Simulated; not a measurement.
## V_Si-N_C in SiC (F-43m), charge +1

Wanted: the geometry of V_Si-N_C at charge +1 in SiC (F-43m), and the states that it brings. We take a cell of 54 host atoms with 1 site emptied and N put on another atom's site.

Calculated with an electronic-structure code; plane-wave PAW DFT, r2SCAN; relaxation and single points of a defect supercell at fixed charge in a uniform background.

## (1) The starting structure

The cell holds 53 atoms: 26 Si, 26 C and 1 N. Cell: a = 9.242 Å, b = 9.242 Å, c = 9.242 Å, α = 60.0°, β = 60.0°, γ = 60.0°. It derives from SiC (space group F-43m). Nearest the centre at fractional (0.375, 0.542, 0.708): N30 at 0.94 Å, Si29 at 2.37 Å, Si25 at 2.37 Å, Si46 at 2.37 Å, C34 at 2.37 Å, C18 at 2.37 Å, C35 at 2.37 Å, C28 at 3.22 Å. The cell carries charge +1.

As a file:

```xyz
53
Lattice="0.0000 6.5349 6.5349 6.5349 0.0000 6.5349 6.5349 6.5349 0.0000" Properties=species:S:1:pos:R:3 pbc="T T T"
Si    0.0000    0.0000    0.0000
C     1.0891    1.0891    1.0891
Si    2.1783    2.1783    0.0000
C     3.2674    3.2674    1.0891
Si    4.3566    4.3566    0.0000
C     5.4457    5.4457    1.0891
Si    2.1783    0.0000    2.1783
C     3.2674    1.0891    3.2674
Si    4.3566    2.1783    2.1783
C     5.4457    3.2674    3.2674
Si    6.5349    4.3566    2.1783
C     7.6240    5.4457    3.2674
Si    4.3566    0.0000    4.3566
C     5.4457    1.0891    5.4457
Si    6.5349    2.1783    4.3566
C     7.6240    3.2674    5.4457
Si    8.7132    4.3566    4.3566
C     9.8023    5.4457    5.4457
Si    0.0000    2.1783    2.1783
C     1.0891    3.2674    3.2674
Si    2.1783    4.3566    2.1783
C     3.2674    5.4457    3.2674
Si    4.3566    6.5349    2.1783
C     5.4457    7.6240    3.2674
Si    2.1783    2.1783    4.3566
C     3.2674    3.2674    5.4457
Si    4.3566    4.3566    4.3566
C     5.4457    5.4457    5.4457
Si    6.5349    6.5349    4.3566
N     7.6240    7.6240    5.4457
Si    4.3566    2.1783    6.5349
C     5.4457    3.2674    7.6240
Si    6.5349    4.3566    6.5349
C     7.6240    5.4457    7.6240
C     9.8023    7.6240    7.6240
Si    0.0000    4.3566    4.3566
C     1.0891    5.4457    5.4457
Si    2.1783    6.5349    4.3566
C     3.2674    7.6240    5.4457
Si    4.3566    8.7132    4.3566
C     5.4457    9.8023    5.4457
Si    2.1783    4.3566    6.5349
C     3.2674    5.4457    7.6240
Si    4.3566    6.5349    6.5349
C     5.4457    7.6240    7.6240
Si    6.5349    8.7132    6.5349
C     7.6240    9.8023    7.6240
Si    4.3566    4.3566    8.7132
C     5.4457    5.4457    9.8023
Si    6.5349    6.5349    8.7132
C     7.6240    7.6240    9.8023
Si    8.7132    8.7132    8.7132
C     9.8023    9.8023    9.8023
```

Known beforehand: the electronic dielectric constant, 7.06, and the static one, 10.43, computed on the host (DFPT, PBEsol, on the r2SCAN cell), and a cell off the functional's own equilibrium shifts the ionic part.

The cell's shortest repeat is 9.2 Å.

## (2) Relaxing the atoms, r2SCAN

Random displacements of about 0.05 Å break the site symmetry at the start, so that the relaxation can reach a distorted minimum if there is one. Forces are taken on a 2×2×2 shifted mesh. The cell holds 1 electron fewer than the neutral one, with a uniform background that keeps it neutral on the whole.

Input file qp1.relax/input.yaml:

```yaml
crystal:
  lattice:
    - [0.0, 2.17829624, 2.17829624]
    - [2.17829624, 0.0, 2.17829624]
    - [2.17829624, 2.17829624, 0.0]
  atoms:
    - { symbol: Si, position: [0.0, 0.0, 0.0] }
    - { symbol: C, position: [0.25, 0.25, 0.25] }
  supercell: [3, 3, 3]
  defects: [{ vacancy: 34 }, { substitution: { at: 29, symbol: "N" } }]
total_charge: 1
basis:
  ecutwfc: 500
  xc_grid: 2
hamiltonian:
  xc: r2scan
  pseudopotentials: { kind: paw, paw: { folder: soft_1 } }
kpoints:
  mp_grid: { grid: [2, 2, 2], shift: [0.5, 0.5, 0.5] }
scf:
  occupations: { method: fixed }
  max_iter: 60
output:
  forces: true
  charged_corrections:
    epsilon: 7.06
    static_epsilon: 10.43
    defect_position: [0.375, 0.541667, 0.708333]
relax:
  f_tol: 0.02
  max_steps: 80
  random_displacement: { amplitude: 0.05, seed: 2019 }
checkpoint:
  write: "../qp1.relax.run"
  compress: false
  write_wavefunctions: true
  write_every: 100000
```

Started as:

```console
$ dft run input.yaml --threads 4 --pin off --max-ram 7536MiB --backend cpu --events-out ev --progress --plain --runs-dir out
```

Numbers of over 12 decimals in the logs are rounded to 6 here.

What it wrote:

```text
[... repeated set-up lines and file paths are left out, and long positions are rounded to six places ...]
Engine: dft, aarch64-unknown-linux-gnu
Pseudopotentials: kind: paw
Pseudopotential: Si, paw, valence charge 4, recommended cutoff 500 eV (meta_gga), soft_1/Si.paw
Pseudopotential: C, paw, valence charge 4, recommended cutoff 500 eV (meta_gga), soft_1/C.paw
Pseudopotential: N, paw, valence charge 5, recommended cutoff 500 eV (meta_gga), soft_1/N.paw
Functional definition: r2SCAN
  parameter k0 = 0.174
  parameter k1 = 0.065
  parameter a1 = 4.9479
  exchange = r2scan_x(k0 = k0, k1 = k1, a1 = a1)
  correlation = r2scan_c
Crystal: 53 atoms, lattice volume = 558.142 Å³
Basis set: ecut = 500 eV, 14163 PW (Γ), exchange–correlation on 144×144×144 points (8 copies of the dense FFT grid, shifted against one another)
Bands: 159, of which v1, the nominal top of the filled ones, is band 106 counted from 1 (105 counted from 0)
Symmetry: 1 space group operations
k-points: 4 of 8 (time reversal used)
Non-local potential: Si, projectors of the file, l = 0: 2, l = 1: 2, l = 2: 1
Non-local potential: C, projectors of the file, l = 0: 2, l = 1: 2, l = 2: 1
Non-local potential: N, projectors of the file, l = 0: 2, l = 1: 2, l = 2: 1
PAW form: soft (Blöchl's): semilocal exchange-correlation on the pseudo side does not see the compensation charge
PAW frozen core: Si, regenerated for the run's functional (the file was generated under x = pbe(κ = 0.804, μ = 0.219515), c = pbe(β = 0.066725))
PAW frozen core: C, regenerated for the run's functional (the file was generated under x = pbe(κ = 0.804, μ = 0.219515), c = pbe(β = 0.066725))
PAW frozen core: N, regenerated for the run's functional (the file was generated under x = pbe(κ = 0.804, μ = 0.219515), c = pbe(β = 0.066725))
PAW one-centre angular grid: Si, 302 points (default); XC on 160 Gauss nodes
PAW one-centre angular grid: C, 302 points (default); XC on 219 of its mesh's 2255 points in the sphere
PAW one-centre angular grid: N, 302 points (default); XC on 160 Gauss nodes
Initial density: superposition of atomic densities (chi_scale 0.1, normalization cell, long waves kept (reshape's long-wave potential 0.23 eV rms))
Initial wavefunctions: pseudopotential atomic-orbital guess
Functional: x = r2scan, c = r2scan; τ floored in thin density (d = 2e-4 eV/Å³)
SCF iter   1: F=—  HF=-23591.917462 eV  |F-HF|=—  |Δ(HF+E_count)|=         —  Δρ=1.33e-1  dr2=1.26e2  dr2_τ=1.31e1  ethr=3.10e-3  ⟨swp⟩=4.0  Hψ=2210  notcnv=0  defer=204
preconditioner: auto → Resta (q_TF=auto, 2.322 Å⁻¹)  ε∞=3.9  [insulator: Δε(μ)=0.042 eV  Ē_g=13.375 eV  n_scr=112 (ndim 8)  ℏωp=22.9 eV  f_vac=0.000  ε∞_Penn≈3.9]
SCF iter   2: F=—  HF=-23561.083209 eV  |F-HF|=—  |Δ(HF+E_count)|=    3.08e1  Δρ=5.07e-2  dr2=1.39e1  dr2_τ=1.51e0  ethr=3.10e-3  ⟨swp⟩=4.0  Hψ=1578  notcnv=0  defer=204
SCF iter   3: F=—  HF=-23561.753829 eV  |F-HF|=—  |Δ(HF+E_count)|=   6.71e-1  Δρ=2.47e-2  dr2=4.13e0  dr2_τ=2.84e-1  ethr=3.10e-3  ⟨swp⟩=3.0  Hψ=1106  notcnv=0  defer=204
SCF iter   4: F=—  HF=-23561.827048 eV  |F-HF|=—  |Δ(HF+E_count)|=   7.32e-2  Δρ=1.58e-2  dr2=2.31e0  dr2_τ=1.49e-1  ethr=1.95e-3  ⟨swp⟩=3.0  Hψ=893  notcnv=0  defer=204
SCF iter   5: F=—  HF=-23561.709846 eV  |F-HF|=—  |Δ(HF+E_count)|=   1.17e-1  Δρ=7.44e-3  dr2=3.74e-1  dr2_τ=1.63e-2  ethr=1.09e-3  ⟨swp⟩=2.0  Hψ=517  notcnv=0  defer=204
SCF iter   6: F=—  HF=-23561.675269 eV  |F-HF|=—  |Δ(HF+E_count)|=   3.46e-2  Δρ=2.08e-3  dr2=3.18e-2  dr2_τ=6.22e-4  ethr=1.76e-4  ⟨swp⟩=2.0  Hψ=938  notcnv=0  defer=204
SCF iter   7: F=—  HF=-23561.675292 eV  |F-HF|=—  |Δ(HF+E_count)|=   2.26e-5  Δρ=5.31e-4  dr2=2.56e-3  dr2_τ=1.47e-4  ethr=1.50e-5  ⟨swp⟩=3.0  Hψ=998  notcnv=0  defer=204
SCF iter   8: F=—  HF=-23561.675177 eV  |F-HF|=—  |Δ(HF+E_count)|=   1.14e-4  Δρ=2.52e-4  dr2=6.13e-4  dr2_τ=4.16e-5  ethr=1.21e-6  ⟨swp⟩=2.0  Hψ=725  notcnv=0  defer=204
SCF iter   9: F=—  HF=-23561.675157 eV  |F-HF|=—  |Δ(HF+E_count)|=   2.08e-5  Δρ=8.32e-5  dr2=4.67e-5  dr2_τ=2.27e-6  ethr=2.89e-7  ⟨swp⟩=2.2  Hψ=682  notcnv=0  defer=204
SCF iter  10: F=-23561.675158 eV  HF=-23561.675163 eV  |F-HF|=5.01e-6  |Δ(HF+E_count)|=   6.75e-6  Δρ=3.14e-5  dr2=9.13e-6  dr2_τ=6.63e-7  ethr=4.72e-9  ⟨swp⟩=5.0  Hψ=2139  notcnv=0
SCF 1 converged in 10 iterations: F = -23561.675158 eV  dr2 = 9.13e-6
  greatest PAW one-centre occupation: 0.803 electrons in one spin orbital (limit 2), on the N atom at site 29 (counted from 0), in its partial waves of l = 0
relax step   1: F+E_penalty+E_count = -23561.67515844 eV  Δ(F+E_penalty+E_count) = +0.000e0 eV  max|allowed force component| = 2.165e0 eV/Å  Δτ_max = 0.0000 Å  (10 SCF iters, dr2 threshold 1.00e-5 eV, accepted)
[... the SCF cycles and remarks between the steps are left out from here to the last step ...]
relax step   2: F+E_penalty+E_count = -23563.84813682 eV  Δ(F+E_penalty+E_count) = -2.173e0 eV  max|allowed force component| = 1.088e0 eV/Å  Δτ_max = 0.1951 Å  (7 SCF iters, dr2 threshold 1.00e-4 eV, accepted)
relax step   3: F+E_penalty+E_count = -23564.49199633 eV  Δ(F+E_penalty+E_count) = -6.439e-1 eV  max|allowed force component| = 2.111e-1 eV/Å  Δτ_max = 0.1199 Å  (7 SCF iters, dr2 threshold 7.40e-5 eV, accepted)
relax step   4: F+E_penalty+E_count = -23564.50700254 eV  Δ(F+E_penalty+E_count) = -1.501e-2 eV  max|allowed force component| = 4.130e-2 eV/Å  Δτ_max = 0.0315 Å  (7 SCF iters, dr2 threshold 2.79e-6 eV, accepted)
SCF iter   1: F=—  HF=-23564.507961 eV  |F-HF|=—  |Δ(HF+E_count)|=         —  Δρ=3.71e-4  dr2=7.69e-4  dr2_τ=1.14e-3  ethr=6.39e-6  ⟨swp⟩=5.0  Hψ=1276  notcnv=0  defer=204
SCF iter   2: F=—  HF=-23564.508084 eV  |F-HF|=—  |Δ(HF+E_count)|=   1.23e-4  Δρ=2.12e-4  dr2=2.47e-4  dr2_τ=1.37e-5  ethr=3.63e-7  ⟨swp⟩=2.0  Hψ=1094  notcnv=0  defer=204
SCF iter   3: F=—  HF=-23564.508064 eV  |F-HF|=—  |Δ(HF+E_count)|=   1.97e-5  Δρ=1.32e-4  dr2=1.46e-4  dr2_τ=8.67e-6  ethr=1.17e-7  ⟨swp⟩=2.0  Hψ=773  notcnv=0  defer=192
SCF iter   4: F=—  HF=-23564.508067 eV  |F-HF|=—  |Δ(HF+E_count)|=   3.02e-6  Δρ=3.36e-5  dr2=5.48e-6  dr2_τ=6.06e-7  ethr=6.90e-8  ⟨swp⟩=2.8  Hψ=859  notcnv=0  defer=183
SCF iter   5: F=—  HF=-23564.507835 eV  |F-HF|=—  |Δ(HF+E_count)|=   2.32e-4  Δρ=1.37e-5  dr2=1.01e-6  dr2_τ=1.31e-7  ethr=2.58e-9  ⟨swp⟩=2.0  Hψ=876  notcnv=0  defer=183
SCF iter   6: F=—  HF=-23564.507835 eV  |F-HF|=—  |Δ(HF+E_count)|=   1.29e-7  Δρ=4.59e-6  dr2=1.35e-7  dr2_τ=1.20e-8  ethr=4.76e-10  ⟨swp⟩=2.0  Hψ=877  notcnv=0  defer=183
SCF iter   7: F=-23564.507835 eV  HF=-23564.507835 eV  |F-HF|=4.14e-8  |Δ(HF+E_count)|=   3.22e-8  Δρ=2.46e-6  dr2=6.09e-8  dr2_τ=5.08e-9  ethr=4.72e-11  ⟨swp⟩=4.0  Hψ=1825  notcnv=0
SCF 5 converged in 7 iterations: F = -23564.507835 eV  dr2 = 6.09e-8
relax step   5: F+E_penalty+E_count = -23564.50783491 eV  Δ(F+E_penalty+E_count) = -8.324e-4 eV  max|allowed force component| = 1.139e-2 eV/Å  Δτ_max = 0.0061 Å  (7 SCF iters, accepted)
NSCF: frozen V_eff on 4 k-points
the band table was solved once a step of the walk had ended and its energy, with any forces and stress, was formed, with the checks that follow a solve (3843 applications of the Hamiltonian). They found nothing against the state; [...]
iter 1 solved again at ethr=2.87e-11 eV; its pass at ethr=3.10e-3 eV (dr2=6.08e-8 eV) is discarded
SCF iter   1: F=—  HF=-23564.507835 eV  |F-HF|=—  |Δ(HF+E_count)|=         —  Δρ=2.46e-6  dr2=6.09e-8  dr2_τ=5.07e-9  ethr=2.87e-11  ⟨swp⟩=1.0  Hψ=1768  notcnv=0
SCF iter   2: F=-23564.507835 eV  HF=-23564.507835 eV  |F-HF|=1.25e-8  |Δ(HF+E_count)|=   1.42e-9  Δρ=1.37e-6  dr2=1.98e-8  dr2_τ=2.83e-9  ethr=2.87e-11  ⟨swp⟩=4.0  Hψ=1718  notcnv=0
SCF 6 converged in 2 iterations: F = -23564.507835 eV  dr2 = 1.98e-8
NSCF: frozen V_eff on 4 k-points
the band table was solved once a step of the walk had ended and its energy, with any forces and stress, was formed, with the checks that follow a solve (2436 applications of the Hamiltonian). They found nothing against the state; [...]
SCF converged after 2 iterations
Free energy (F): -23564.507835 eV
Harris-Foulkes:  -23564.507835 eV  (|F-HF|=1.25e-8)
Internal energy: -23564.507835 eV  (E = F + TS)
E sigma→0 (E₀):  -23564.507835 eV
Fermi energy:    9.078152 eV
--- Per-component energies (eV) ---
  E_band       = 578.194581
  E_kinetic    = 3576.933226
  E_local      = -2908.390869  (includes V_loc(G=0)·N_el)
  E_nonlocal   = 1178.637743
  E_hartree    = 985.246304
  E_xc         = -2679.538866
  E_vxc        = -3123.056537  (∫ρ·V_xc dr)
  E_paw        = -16246.267123  (= ΣΔE_a)
  E_vpaw       = -263.196978  (= ΣTr[D̂ρ^β])
  E_aug_tail   = 0.000368  (compensation charges beyond the density's cutoff)
  E_vtau       = 146.775267  (kinetic-family band-sum trace: ∫τ·v_τ [+ j·A + Jᵃ·Aᵃ] dr)
  E_ewald      = -7468.467672
  E_core_change = -2.660946  (= ΣΔE_core)
  E_smearing   = -0.000000  (= −TS)
  E_closure    = 0.000000  (closes the sum)
  E_deformation_potential = 17.605058  (in the stress; not in F)
  Σ components = -23564.507835   (vs F -23564.507835, Δ=0.00e0)
--- Forces (eV/Å), atoms counted from 1 ---
  atom   1  Si     0.00008404    -0.00183355     0.00083608
  atom   2  C     -0.00120455     0.00109367     0.00056722
  [... 10 atoms left out ...]
  atom  13  Si     0.00390888     0.00076017     0.00320669
  [... 4 atoms left out ...]
  atom  18  C     -0.00071340    -0.00538959    -0.00574825
  [... 6 atoms left out ...]
  atom  25  Si     0.00149336     0.00239968    -0.00079598
  [... 3 atoms left out ...]
  atom  29  Si    -0.00251708    -0.00238961    -0.00270876
  atom  30  N     -0.00060774    -0.00001158    -0.00039621
  atom  31  Si     0.00427905    -0.00588531     0.00367158
  [... 2 atoms left out ...]
  atom  34  C     -0.00293071    -0.00109686     0.00150910
  atom  35  C      0.00015344     0.00069770     0.00005007
  [... 10 atoms left out ...]
  atom  46  Si    -0.00096415     0.00086884     0.00311169
  [... 5 atoms left out ...]
  atom  52  Si     0.00192796    -0.00398839     0.00019496
  [... 1 atom left out ...]
  max |Σ_I F_I| component: 3.15e-3 eV/Å
--- Charged-cell corrections in eV (Makov–Payne, q = +1.000 e, ε = 10.430) ---
  F (periodic)     = -23564.507835  (uncorrected; the corrections below are reported, never added to it)
  E_corr1          = +0.242156  (monopole, q²α_M/2εL)
  F Makov-Payne    = -23564.265679  (F + E_corr1; no measured alignment; for a localised charge, not one spread in a band: unchecked)
  no potential alignment in this run, which stands beside a crystal: run the host's input off dft write-host-input, and read the two finished runs by dft place-levels (neither reads a slab, a wire or a sheet, whose cell leaves a vacuum)
--- Band table (eV) ---
  k-point 0: bands = ["-7.7690", "-6.7733", "-5.8619", "-5.2870", [... 151 left out ...] "17.6087", "17.9192", "17.9708", "18.0295"]
  k-point 1: bands = ["-7.7262", "-6.5632", "-6.1963", "-5.8398", [... 151 left out ...] "17.6118", "17.6619", "17.6918", "17.7320"]
  [... further k-points left out ...]
--- Relaxed structure (5 steps of the walk, 5 accepted, 0 SCFs on fresh bases) ---
  F+E_penalty+E_count = -23564.50783491 eV   max|allowed force component| = 1.139e-2 eV/Å
  atoms:
    - { symbol: Si, position: [0.000227, -0.000516, -1.2252515115881486e-5] }
    - { symbol: C, position: [0.083932, 0.082241, 0.083328] }
    [... 10 atoms left out ...]
    - { symbol: Si, position: [0.003011, 0.663553, 0.001942] }
    [... 4 atoms left out ...]
    - { symbol: C, position: [0.051730, 0.761241, 0.759918] }
    [... 6 atoms left out ...]
    - { symbol: Si, position: [0.336144, 0.333230, -0.005536] }
    [... 3 atoms left out ...]
    - { symbol: Si, position: [0.336314, 0.332941, 0.669085] }
    - { symbol: N, position: [0.426087, 0.388975, 0.758871] }
    - { symbol: Si, position: [0.331232, 0.663245, 0.001735] }
    [... 2 atoms left out ...]
    - { symbol: C, position: [0.427156, 0.761263, 0.384418] }
    - { symbol: C, position: [0.426822, 0.761043, 0.759603] }
    [... 10 atoms left out ...]
    - { symbol: Si, position: [0.661680, 0.333231, 0.668937] }
    [... 5 atoms left out ...]
    - { symbol: Si, position: [0.668963, 0.663267, 0.664010] }
    [... 1 atom left out ...]
```

Run time: 1.8 min. Hardware: 4 threads of Arm Neoverse V2, shared host; peak memory 2.7 GiB.

Step by step:

| step | energy less that of the first step (eV) | largest force component (eV/Å) |
| --- | --- | --- |
| 1 | 0.0000 | 2.1651 |
| 2 | -2.1730 | 1.0883 |
| 3 | -2.8168 | 0.2111 |
| 4 | -2.8318 | 0.0413 |
| 5 | -2.8327 | 0.0114 |

The atoms that moved most (Å, from the sites as typed, ahead of the random displacement, the mean shift of all atoms taken out):

| atom | dx | dy | dz | length |
| --- | --- | --- | --- | --- |
| C34 | -0.132 | -0.143 | 0.144 | 0.242 |
| C18 | 0.143 | -0.143 | -0.132 | 0.241 |
| C35 | 0.140 | 0.128 | 0.140 | 0.236 |
| N30 | -0.118 | 0.118 | -0.118 | 0.205 |
| Si29 | 0.018 | 0.034 | 0.018 | 0.043 |
| Si46 | 0.019 | -0.019 | -0.032 | 0.042 |
| Si25 | -0.032 | -0.019 | 0.019 | 0.042 |
| Si21 | 0.030 | -0.013 | 0.014 | 0.036 |

The largest force component ends at 0.0114 eV/Å, within the tolerance of 0.02 eV/Å. The energy fell by 2.83 eV, counted from the randomly displaced start.

The atoms nearest to the centre after the run:

| atom | distance (Å) |
| --- | --- |
| N30 | 1.152 |
| Si25 | 2.341 |
| Si46 | 2.344 |
| Si29 | 2.345 |
| C35 | 2.593 |
| C18 | 2.598 |
| C34 | 2.602 |
| C26 | 3.201 |
| C8 | 3.201 |
| C12 | 3.203 |
| C47 | 3.203 |
| Si31 | 3.205 |
| C28 | 3.206 |
| C45 | 3.206 |
| Si52 | 3.208 |
| Si17 | 3.210 |

(Continued in part 2 of 2.)

[Logs are printed without paths, hosts, clocks, repeated set-up lines and the standing remarks that a program may print on its own settings, such as how far it seeks lower states.]

[Hosts, paths, dates, database ids (printed as entryN), source tags and the programs' standing remarks are cut or masked in the printed files.]

[A defect's name tells the site on which it was built; relaxed atoms can leave that site.]

[For some hosts the program warned that the k-mesh of the response run may be too coarse for force constants and the static dielectric constant; such warnings are not shown here.]
